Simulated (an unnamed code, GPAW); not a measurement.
## Accuracy in the optics of MoSeS (model structure)

How far do the settings move the optical read-outs of MoSeS (model structure)? The structure is a model built here, which may or may not match a known phase. The cell is first relaxed with the unnamed code.

Calculated with GPAW 26.7.0; DFT, PBE, plane-wave PAW (GPAW data sets), scalar-relativistic, RPA, optical limit.

Report form: the programs' logs are mostly left out.

## (1) The structure

The cell holds 3 atoms: 1 Mo, 1 Se and 1 S. Its edges and angles: a = 3.287 Å, b = 3.287 Å, c = 30.293 Å, α = 90.0°, β = 90.0°, γ = 120.0°. The S of the upper face replaced by Se in a single layer of MoS2. Vacuum lies along c. The height across the vacuum is the one that the program set for its solve, not the one typed.

## (2) Relaxation

The structure was built or cut out here, so it is relaxed before any spectrum is computed.

This step: DFT, PBE, plane-wave PAW, default files, scalar-relativistic, relaxation (unnamed code).

input.yaml

```yaml
crystal:
  lattice:
    - [3.2865315916, 2.9e-09, 0.0]
    - [-1.6432657983, 2.8462198472, 0.0]
    - [0.0, 0.0, 19.130296]
  atoms:
    - { symbol: Mo, position: [0.0, 0.0, 0.5] }
    - { symbol: Se, position: [0.6666666667, 0.3333333333, 0.5848495] }
    - { symbol: S, position: [0.6666666667, 0.3333333333, 0.4151505] }
  periodic: [true, true, false]
kpoints:
  mp_grid: { grid: [8, 8, 1] }
scf:
  occupations: { method: fermi_dirac, width: 0.05 }
hamiltonian:
  xc: pbe
output:
  forces: true
  stress: true
  write_density: true
  write_potential: true
  elf: true
  volumetric_format: npy
relax:
  f_tol: 0.02
  max_steps: 50
  cell: {}
```

The run is started by

```
$ dft run input.yaml --threads 1 --pin off --max-ram 4096MiB --backend cpu --events-out ev --progress --plain --runs-dir out
```

The job ended after 35 s (1 thread of Arm Neoverse V2, shared host; peak memory 0.46 GiB).

With the open boundary the program solves in a cell lengthened to 30.3 Å along the normal; volumes below are of that cell.

Relaxation path:

| step | energy less that of the first step (eV) | largest force component (eV/Å) | volume (Å³) |
| --- | --- | --- | --- |
| 1 | 0.0000 | 2.2898 | 283.36 |
| 2 | -0.0886 | 1.2241 | 277.66 |
| 3 | -0.1159 | 0.1176 | 277.28 |
| 4 | -0.1165 | 0.0342 | 277.28 |
| 5 | -0.1165 | 0.0008 | 277.31 |
| 6* | -0.1164 | 0.0007 | 277.31 |

Relaxation steps marked * repeat the geometry before them on a plane-wave basis chosen anew for their cell, so energy and pressure can jump there.

Forces are held to the 6 operations that the run works with; a distortion that breaks them can't arise in this run.

| cell as run | before | after | change |
| --- | --- | --- | --- |
| a (Å) | 3.287 | 3.251 | -1.1 % |
| b (Å) | 3.287 | 3.251 | -1.1 % |

The atoms that moved most (Å, along periodic axes as changes of fractional coordinates times the final cell, across vacuum about the mean position):

| atom | dx | dy | dz | length |
| --- | --- | --- | --- | --- |
| Mo1 | 0.000 | 0.000 | -0.059 | 0.059 |
| S3 | 0.000 | 0.000 | 0.036 | 0.036 |
| Se2 | 0.000 | 0.000 | 0.022 | 0.022 |

Final coordinates:

```
Mo Se S
1.0
     3.25123    0.00000    0.00000
    -1.62562    2.81565    0.00000
     0.00000    0.00000   30.29278
Mo Se S
1 1 1
Direct
  0.00000 0.00000 0.31382
  0.66667 0.33333 0.37007
  0.66667 0.33333 0.26338
```

The relaxation ends with a largest force component of 7.5e-4 eV/Å.

## (3) Ground state

The self-consistent density comes first; it also tells whether there is a gap, which decides the occupations and the need for a Drude term.

This step: DFT, PBE, plane-wave PAW (GPAW data sets), scalar-relativistic, ground state (GPAW 26.7.0).

The cell differs from the one that the last finished run ended in (c 30.293 → 19.130 Å).

gs.py

```python
from ase import Atoms
from ase.dft.bandgap import bandgap
from gpaw import GPAW, PW, FermiDirac

atoms = Atoms(['Mo', 'Se', 'S'],
              cell=[[3.251232339306, 0.000000002864, 0.000000000000],
                    [-1.625616172134, 2.815649798012, 0.000000000000],
                    [0.000000000000, 0.000000000000, 19.130296000000]],
              scaled_positions=[[0.000000000000, 0.000000000000, 0.495402978200],
                                [0.666666666667, 0.333333333333, 0.584474244100],
                                [0.666666666667, 0.333333333333, 0.415525755900]],
              pbc=[True, True, False])
atoms.calc = GPAW(mode=PW(450), xc='PBE', kpts={'size': (8, 8, 1), 'gamma': True},
                  occupations=FermiDirac(0.05), maxiter=150, txt='gs.txt')
print('energy (eV)', atoms.get_potential_energy())
print('Fermi level (eV)', atoms.calc.get_fermi_level())
print('valence electrons', atoms.calc.get_number_of_electrons())
print('gap (eV)', bandgap(atoms.calc, output=None)[0])
print('direct gap (eV)', bandgap(atoms.calc, direct=True, output=None)[0])
atoms.calc.write('gs.gpw')
```

The run is started by

```
$ OMP_NUM_THREADS=1 python gs.py
```

Numbers from this step:

* energy: -21.17 eV
* Fermi energy: -0.4842 eV
* gap on the k-mesh: 1.693 eV
* direct gap on the mesh: 1.804 eV
* electrons: 26

There is a gap, 1.69 eV on this mesh (points off the mesh can give less), so no carriers' term is needed.

## (4) Bands for the response

At the fixed density, many empty bands are solved on the mesh of the response, since the spectrum sums over them.

This step: DFT, PBE, plane-wave PAW (GPAW data sets), scalar-relativistic, bands at fixed density (GPAW 26.7.0).

nscf.py

```python
from ase.dft.bandgap import bandgap
from gpaw import GPAW, FermiDirac

calc = GPAW('gs.gpw').fixed_density(kpts={'size': (20, 20, 1), 'gamma': True}, nbands=52, convergence={'bands': 46},
                                    occupations=FermiDirac(0.001), txt='nscf.txt')
print('gap (eV)', bandgap(calc, output=None)[0])
print('direct gap (eV)', bandgap(calc, direct=True, output=None)[0])
print('top band over the Fermi level (eV)', min(calc.get_eigenvalues(kpt=k)[45] for k in range(len(calc.get_ibz_k_points()))) - calc.get_fermi_level())
calc.write('full.gpw', mode='all')
```

The run is started by

```
$ OMP_NUM_THREADS=1 python nscf.py
```

Numbers from this step:

- gap on the k-mesh: 1.571 eV
- direct gap on the mesh: 1.600 eV

## (5) Dielectric function, RPA

Transitions between filled and empty bands, summed over the zone, give the optical response, so mesh, band count and broadening shape it.

The induced potential is part of this response.

This step: DFT, PBE, plane-wave PAW (GPAW data sets), scalar-relativistic, RPA, optical limit (GPAW 26.7.0).

df.py

```python
from gpaw.response.df import DielectricFunction

df = DielectricFunction('full.gpw', frequencies={'type': 'nonlinear', 'domega0': 0.03, 'omega2': 8},
                        ecut=50,
                        eta=0.05,
                        nbands=46,
                        truncation='2D',
                        txt='df.txt')
for direction in ['x', 'z']:
    df.get_polarizability(xc='RPA', direction=direction, filename=f'df_{direction}.csv')
```

The run is started by

```
$ OMP_NUM_THREADS=1 python df.py
```

Read-outs, printed or worked out from the files:

* static polarisability along x: 6.758 Å

The absorbance of the free sheet, E ∥ x has structure finer than the step of the table below, so its rows give means over 0.5 eV, whole bins alone (the curve runs from 0 to 17.4 eV). Peaks (eV: height): 2.94: 23.7, 3.55: 19.8, 3.89: 17.5, 4.75: 14.9, 6.07: 14.8, 8.96: 9.04, 10.24: 14.2.

Sum at mesh points, not converged in k; values under the direct gap are tails of Lorentzian lines. The absorbance of the free sheet, E ∥ x by photon energy; means over each step:

| photon energy (eV) | absorbance of the free sheet, E ∥ x (%) |
| --- | --- |
| 0.5 | 0.0141 |
| 1.0 | 0.0782 |
| 1.5 | 1.24 |
| 2.0 | 4.10 |
| 2.5 | 12.7 |
| 3.0 | 18.4 |
| 3.5 | 15.7 |
| 4.0 | 15.9 |
| 4.5 | 12.7 |
| 5.0 | 12.1 |
| 5.5 | 11.7 |
| 6.0 | 13.4 |
| 6.5 | 9.49 |
| 7.0 | 7.11 |
| 7.5 | 6.20 |
| 8.0 | 4.67 |
| 8.5 | 7.18 |
| 9.0 | 7.70 |
| 9.5 | 8.54 |
| 10.0 | 11.7 |
| 10.5 | 12.0 |
| 11.0 | 11.2 |
| 11.5 | 10.6 |
| 12.0 | 8.33 |
| 12.5 | 8.43 |
| 13.0 | 8.48 |
| 13.5 | 6.63 |
| 14.0 | 6.94 |
| 14.5 | 6.33 |
| 15.0 | 6.13 |
| 15.5 | 5.35 |
| 16.0 | 4.62 |
| 16.5 | 3.70 |
| 17.0 | 4.79 |

## (6) Fewer bands

Transitions reach only as high as the empty bands summed, and the bands left out also lower the static response.

df.py: that of step 5 with these lines changed.

```diff
@@ -5,6 +5,6 @@
                         eta=0.05,
-                        nbands=46,
+                        nbands=24,
                         truncation='2D',
                         txt='df.txt')
-for direction in ['x', 'z']:
+for direction in ['x']:
     df.get_polarizability(xc='RPA', direction=direction, filename=f'df_{direction}.csv')
```

The run is started by

```
$ OMP_NUM_THREADS=1 python df.py
```

Numbers from this step:

```
static polarisability along x : 6.595 Å
```

The runs together. Absorbance of the free sheet against photon energy; read off at these points:

| photon energy (eV) | base run (%) | fewer bands (%) |
| --- | --- | --- |
| 0.00 | 0 | 0 |
| 0.50 | 0.0125 | 0.0123 |
| 1.00 | 0.0698 | 0.0690 |
| 1.50 | 0.831 | 0.814 |
| 2.00 | 2.80 | 2.74 |
| 2.50 | 15.2 | 15.0 |
| 2.94 | 23.6 | 23.6 |
| 3.00 | 19.8 | 20.0 |
| 3.50 | 19.0 | 19.0 |
| 3.89 | 17.4 | 17.5 |
| 4.00 | 15.9 | 15.9 |
| 4.50 | 10.4 | 10.5 |
| 4.75 | 14.9 | 14.9 |
| 5.00 | 13.2 | 13.2 |
| 5.50 | 12.3 | 12.3 |
| 6.00 | 14.0 | - |
| 6.07 | 14.8 | - |
| 6.50 | 9.75 | - |
| 7.00 | 7.77 | - |
| 7.50 | 6.12 | - |
| 8.00 | 4.71 | - |
| 8.50 | 7.94 | - |
| 9.00 | 8.53 | - |
| 9.50 | 9.14 | - |
| 10.00 | 11.2 | - |
| 10.50 | 11.8 | - |
| 11.00 | 11.2 | - |
| 11.50 | 10.8 | - |
| 12.00 | 8.11 | - |
| 12.50 | 9.04 | - |
| 13.00 | 8.60 | - |
| 13.50 | 6.29 | - |
| 14.00 | 6.90 | - |
| 14.50 | 6.09 | - |
| 15.00 | 6.47 | - |
| 15.50 | 5.25 | - |
| 16.00 | 4.67 | - |
| 16.50 | 3.48 | - |
| 17.00 | 5.09 | - |

The static polarisability goes from 6.76 to 6.59 Å.

## (7) Another setting tried

In this try the input is made faulty on purpose, to show what that does.

df.py: that of step 6 with these lines changed.

```diff
@@ -4,4 +4,4 @@
                         ecut=50,
-                        eta=0.05,
-                        nbands=24,
+                        eta=2.0,
+                        nbands=46,
                         truncation='2D',
```

The run is started by

```
$ OMP_NUM_THREADS=1 python df.py
```

The run finished. A setting was moved off its sound value on purpose, so it serves as a test and not as the result.

The fault put into the input: a broadening of electronvolts.

The base run's input doesn't have this fault.

The static polarisability goes from 6.76 to 4.97 Å. The lines are 2 eV wide here and 0.05 eV there, which moves peaks by itself.

The absorbance of the free sheet has structure finer than the step of the table below, so its rows give means over 0.5 eV, whole bins alone (the curve runs from 0 to 17.4 eV). Peaks (eV: height): sound run 2.94: 23.7, 3.55: 19.8, 3.89: 17.5, 4.75: 14.9, 6.07: 14.8, 8.96: 9.04, 10.24: 14.2; this run 5.47: 9.46.

The runs together. Absorbance of the free sheet against photon energy; means over each step:

| photon energy (eV) | sound run (%) | this run (%) |
| --- | --- | --- |
| 0.5 | 0.0141 | 0.204 |
| 1.0 | 0.0782 | 0.784 |
| 1.5 | 1.24 | 1.77 |
| 2.0 | 4.10 | 3.14 |
| 2.5 | 12.7 | 4.72 |
| 3.0 | 18.4 | 6.28 |
| 3.5 | 15.7 | 7.58 |
| 4.0 | 15.9 | 8.51 |
| 4.5 | 12.7 | 9.09 |
| 5.0 | 12.1 | 9.38 |
| 5.5 | 11.7 | 9.46 |
| 6.0 | 13.4 | 9.37 |
| 6.5 | 9.49 | 9.16 |
| 7.0 | 7.11 | 8.89 |
| 7.5 | 6.20 | 8.63 |
| 8.0 | 4.67 | 8.47 |
| 8.5 | 7.18 | 8.43 |
| 9.0 | 7.70 | 8.50 |
| 9.5 | 8.54 | 8.64 |
| 10.0 | 11.7 | 8.78 |
| 10.5 | 12.0 | 8.86 |
| 11.0 | 11.2 | 8.84 |
| 11.5 | 10.6 | 8.71 |
| 12.0 | 8.33 | 8.49 |
| 12.5 | 8.43 | 8.22 |
| 13.0 | 8.48 | 7.92 |
| 13.5 | 6.63 | 7.60 |
| 14.0 | 6.94 | 7.28 |
| 14.5 | 6.33 | 6.97 |
| 15.0 | 6.13 | 6.66 |
| 15.5 | 5.35 | 6.37 |
| 16.0 | 4.62 | 6.10 |
| 16.5 | 3.70 | 5.88 |
| 17.0 | 4.79 | 5.69 |

## (8) Broadening, 0.3 eV

The broadening is typed; it stands in for lifetimes and for the finite mesh, and it sets peak heights.

df.py: that of step 7 with these lines changed.

```diff
@@ -4,3 +4,3 @@
                         ecut=50,
-                        eta=2.0,
+                        eta=0.3,
                         nbands=46,
```

The run is started by

```
$ OMP_NUM_THREADS=1 python df.py
```

Read-outs, printed or worked out from the files:

| Quantity | Value |
| --- | --- |
| static polarisability along x | 6.697 Å |
| strongest absorbance peak | 3.001 eV |
| peak absorbance | 15.28 % |

The absorbance of the free sheet has structure finer than the step of the table below, so its rows give means over 0.5 eV, whole bins alone (the curve runs from 0 to 17.4 eV). Peaks (eV: height): base run 2.94: 23.7, 3.55: 19.8, 3.89: 17.5, 4.75: 14.9, 6.07: 14.8, 8.96: 9.04, 10.24: 14.2; broadening, 0.3 eV 3.02: 15.3, 10.31: 11.5.

The runs together. Table of absorbance of the free sheet by photon energy; means over each step:

| photon energy (eV) | base run (%) | broadening, 0.3 eV (%) |
| --- | --- | --- |
| 0.5 | 0.0141 | 0.0810 |
| 1.0 | 0.0782 | 0.419 |
| 1.5 | 1.24 | 1.76 |
| 2.0 | 4.10 | 4.82 |
| 2.5 | 12.7 | 10.8 |
| 3.0 | 18.4 | 14.9 |
| 3.5 | 15.7 | 14.8 |
| 4.0 | 15.9 | 14.4 |
| 4.5 | 12.7 | 13.0 |
| 5.0 | 12.1 | 12.2 |
| 5.5 | 11.7 | 11.8 |
| 6.0 | 13.4 | 11.9 |
| 6.5 | 9.49 | 9.92 |
| 7.0 | 7.11 | 8.07 |
| 7.5 | 6.20 | 6.89 |
| 8.0 | 4.67 | 6.22 |
| 8.5 | 7.18 | 7.21 |
| 9.0 | 7.70 | 7.85 |
| 9.5 | 8.54 | 8.92 |
| 10.0 | 11.7 | 10.8 |
| 10.5 | 12.0 | 11.2 |
| 11.0 | 11.2 | 10.7 |
| 11.5 | 10.6 | 10.1 |
| 12.0 | 8.33 | 8.92 |
| 12.5 | 8.43 | 8.44 |
| 13.0 | 8.48 | 8.15 |
| 13.5 | 6.63 | 7.22 |
| 14.0 | 6.94 | 6.89 |
| 14.5 | 6.33 | 6.54 |
| 15.0 | 6.13 | 6.11 |
| 15.5 | 5.35 | 5.56 |
| 16.0 | 4.62 | 4.92 |
| 16.5 | 3.70 | 4.49 |
| 17.0 | 4.79 | 4.89 |

The static polarisability goes from 6.76 to 6.70 Å.

## (9) Local-field cutoff, 15 eV

Local fields come from the short-wavelength part of the response; the cutoff sets how many plane waves describe it.

df.py

```python
from gpaw.response.df import DielectricFunction

df = DielectricFunction('full.gpw', frequencies={'type': 'nonlinear', 'domega0': 0.03, 'omega2': 8},
                        ecut=15,
                        eta=0.05,
                        nbands=46,
                        truncation='2D',
                        txt='df.txt')
for direction in ['z']:
    df.get_polarizability(xc='RPA', direction=direction, filename=f'df_{direction}.csv')
```

The run is started by

```
$ OMP_NUM_THREADS=1 python df.py
```

The local-field cutoff is low, so local fields may not be converged.

The Im polarisability per area has structure finer than the step of the table below, so its rows give means over 0.5 eV, whole bins alone (the curve runs from 0 to 17.4 eV). Peaks (eV: height): base run 8.52: 0.124, 15.15: 0.220, 16.23: 0.257, 16.96: 0.252; local-field cutoff, 15 eV 8.52: 0.119, 15.15: 0.189, 16.13: 0.220.

The runs together. The Im polarisability per area by photon energy; means over each step:

| photon energy (eV) | base run (Å) | local-field cutoff, 15 eV (Å) |
| --- | --- | --- |
| 0.5 | 8.4e-5 | 8.4e-5 |
| 1.0 | 1.8e-4 | 1.8e-4 |
| 1.5 | 3.0e-4 | 3.0e-4 |
| 2.0 | 5.6e-4 | 5.8e-4 |
| 2.5 | 0.00299 | 0.00297 |
| 3.0 | 0.00893 | 0.00908 |
| 3.5 | 0.0104 | 0.0105 |
| 4.0 | 0.0151 | 0.0168 |
| 4.5 | 0.0207 | 0.0213 |
| 5.0 | 0.0158 | 0.0150 |
| 5.5 | 0.0241 | 0.0234 |
| 6.0 | 0.0360 | 0.0344 |
| 6.5 | 0.0479 | 0.0457 |
| 7.0 | 0.0523 | 0.0514 |
| 7.5 | 0.0599 | 0.0585 |
| 8.0 | 0.0691 | 0.0683 |
| 8.5 | 0.108 | 0.103 |
| 9.0 | 0.0893 | 0.0821 |
| 9.5 | 0.0800 | 0.0742 |
| 10.0 | 0.0932 | 0.0859 |
| 10.5 | 0.0918 | 0.0816 |
| 11.0 | 0.106 | 0.0951 |
| 11.5 | 0.117 | 0.106 |
| 12.0 | 0.112 | 0.101 |
| 12.5 | 0.127 | 0.114 |
| 13.0 | 0.137 | 0.122 |
| 13.5 | 0.145 | 0.127 |
| 14.0 | 0.157 | 0.137 |
| 14.5 | 0.163 | 0.145 |
| 15.0 | 0.204 | 0.175 |
| 15.5 | 0.184 | 0.173 |
| 16.0 | 0.220 | 0.201 |
| 16.5 | 0.222 | 0.171 |
| 17.0 | 0.232 | 0.195 |

## (10) Runs side by side

Missteps, static runs and runs along another axis are left out of this table.

The series side by side:

| no. | run | static polarisability along x (Å) |
| --- | --- | --- |
| 1 | dielectric function, RPA | 6.758 |
| 2 | fewer bands | 6.595 |
| 3 | broadening, 0.3 eV | 6.697 |

## (11) Outcome

| Property | Result |
| --- | --- |
| static polarisability along x | 6.76 Å |

In words: The static polarisability, missteps apart, moves most in “fewer bands” (-2 %). It changes by under 1 % in “broadening, 0.3 eV”. On the mesh the gap is 1.57 eV and the least direct gap 1.60 eV. Across the runs of step 10 the static polarisability along x runs from 6.59 Å (fewer bands) to 6.76 Å (dielectric function, RPA). Excitons and phonon-assisted transitions are missing; PBE gaps are as a rule too small, which pulls the onset down and the polarisability up. The curves end at 17 eV, about where the summed bands run out. GPAW gives the polarisability directly, with the Coulomb interaction cut off across the sheet. The mesh misses the corner K of the hexagonal zone, so gaps read from it can be too wide where band edges lie there. In this version of GPAW the matrix elements of the optical limit are incomplete, which can lower ε − 1 by up to a tenth where first-row anions or d states rule, and shift it by more in d metals. In the base run the sum runs over mesh points 0.11 Å⁻¹ apart with no interpolation, so peaks are partly noise of the mesh and static values carry its error.

[Machine, clock and banner lines and Python warnings are left out of the logs.]

[Logs are printed without paths, hosts, clocks, repeated set-up lines and the standing remarks that a program may print on its own settings, such as how far it seeks lower states.]

[Hosts, paths, dates, database ids (printed as entryN), source tags and the programs' standing remarks are cut or masked in the printed files.]
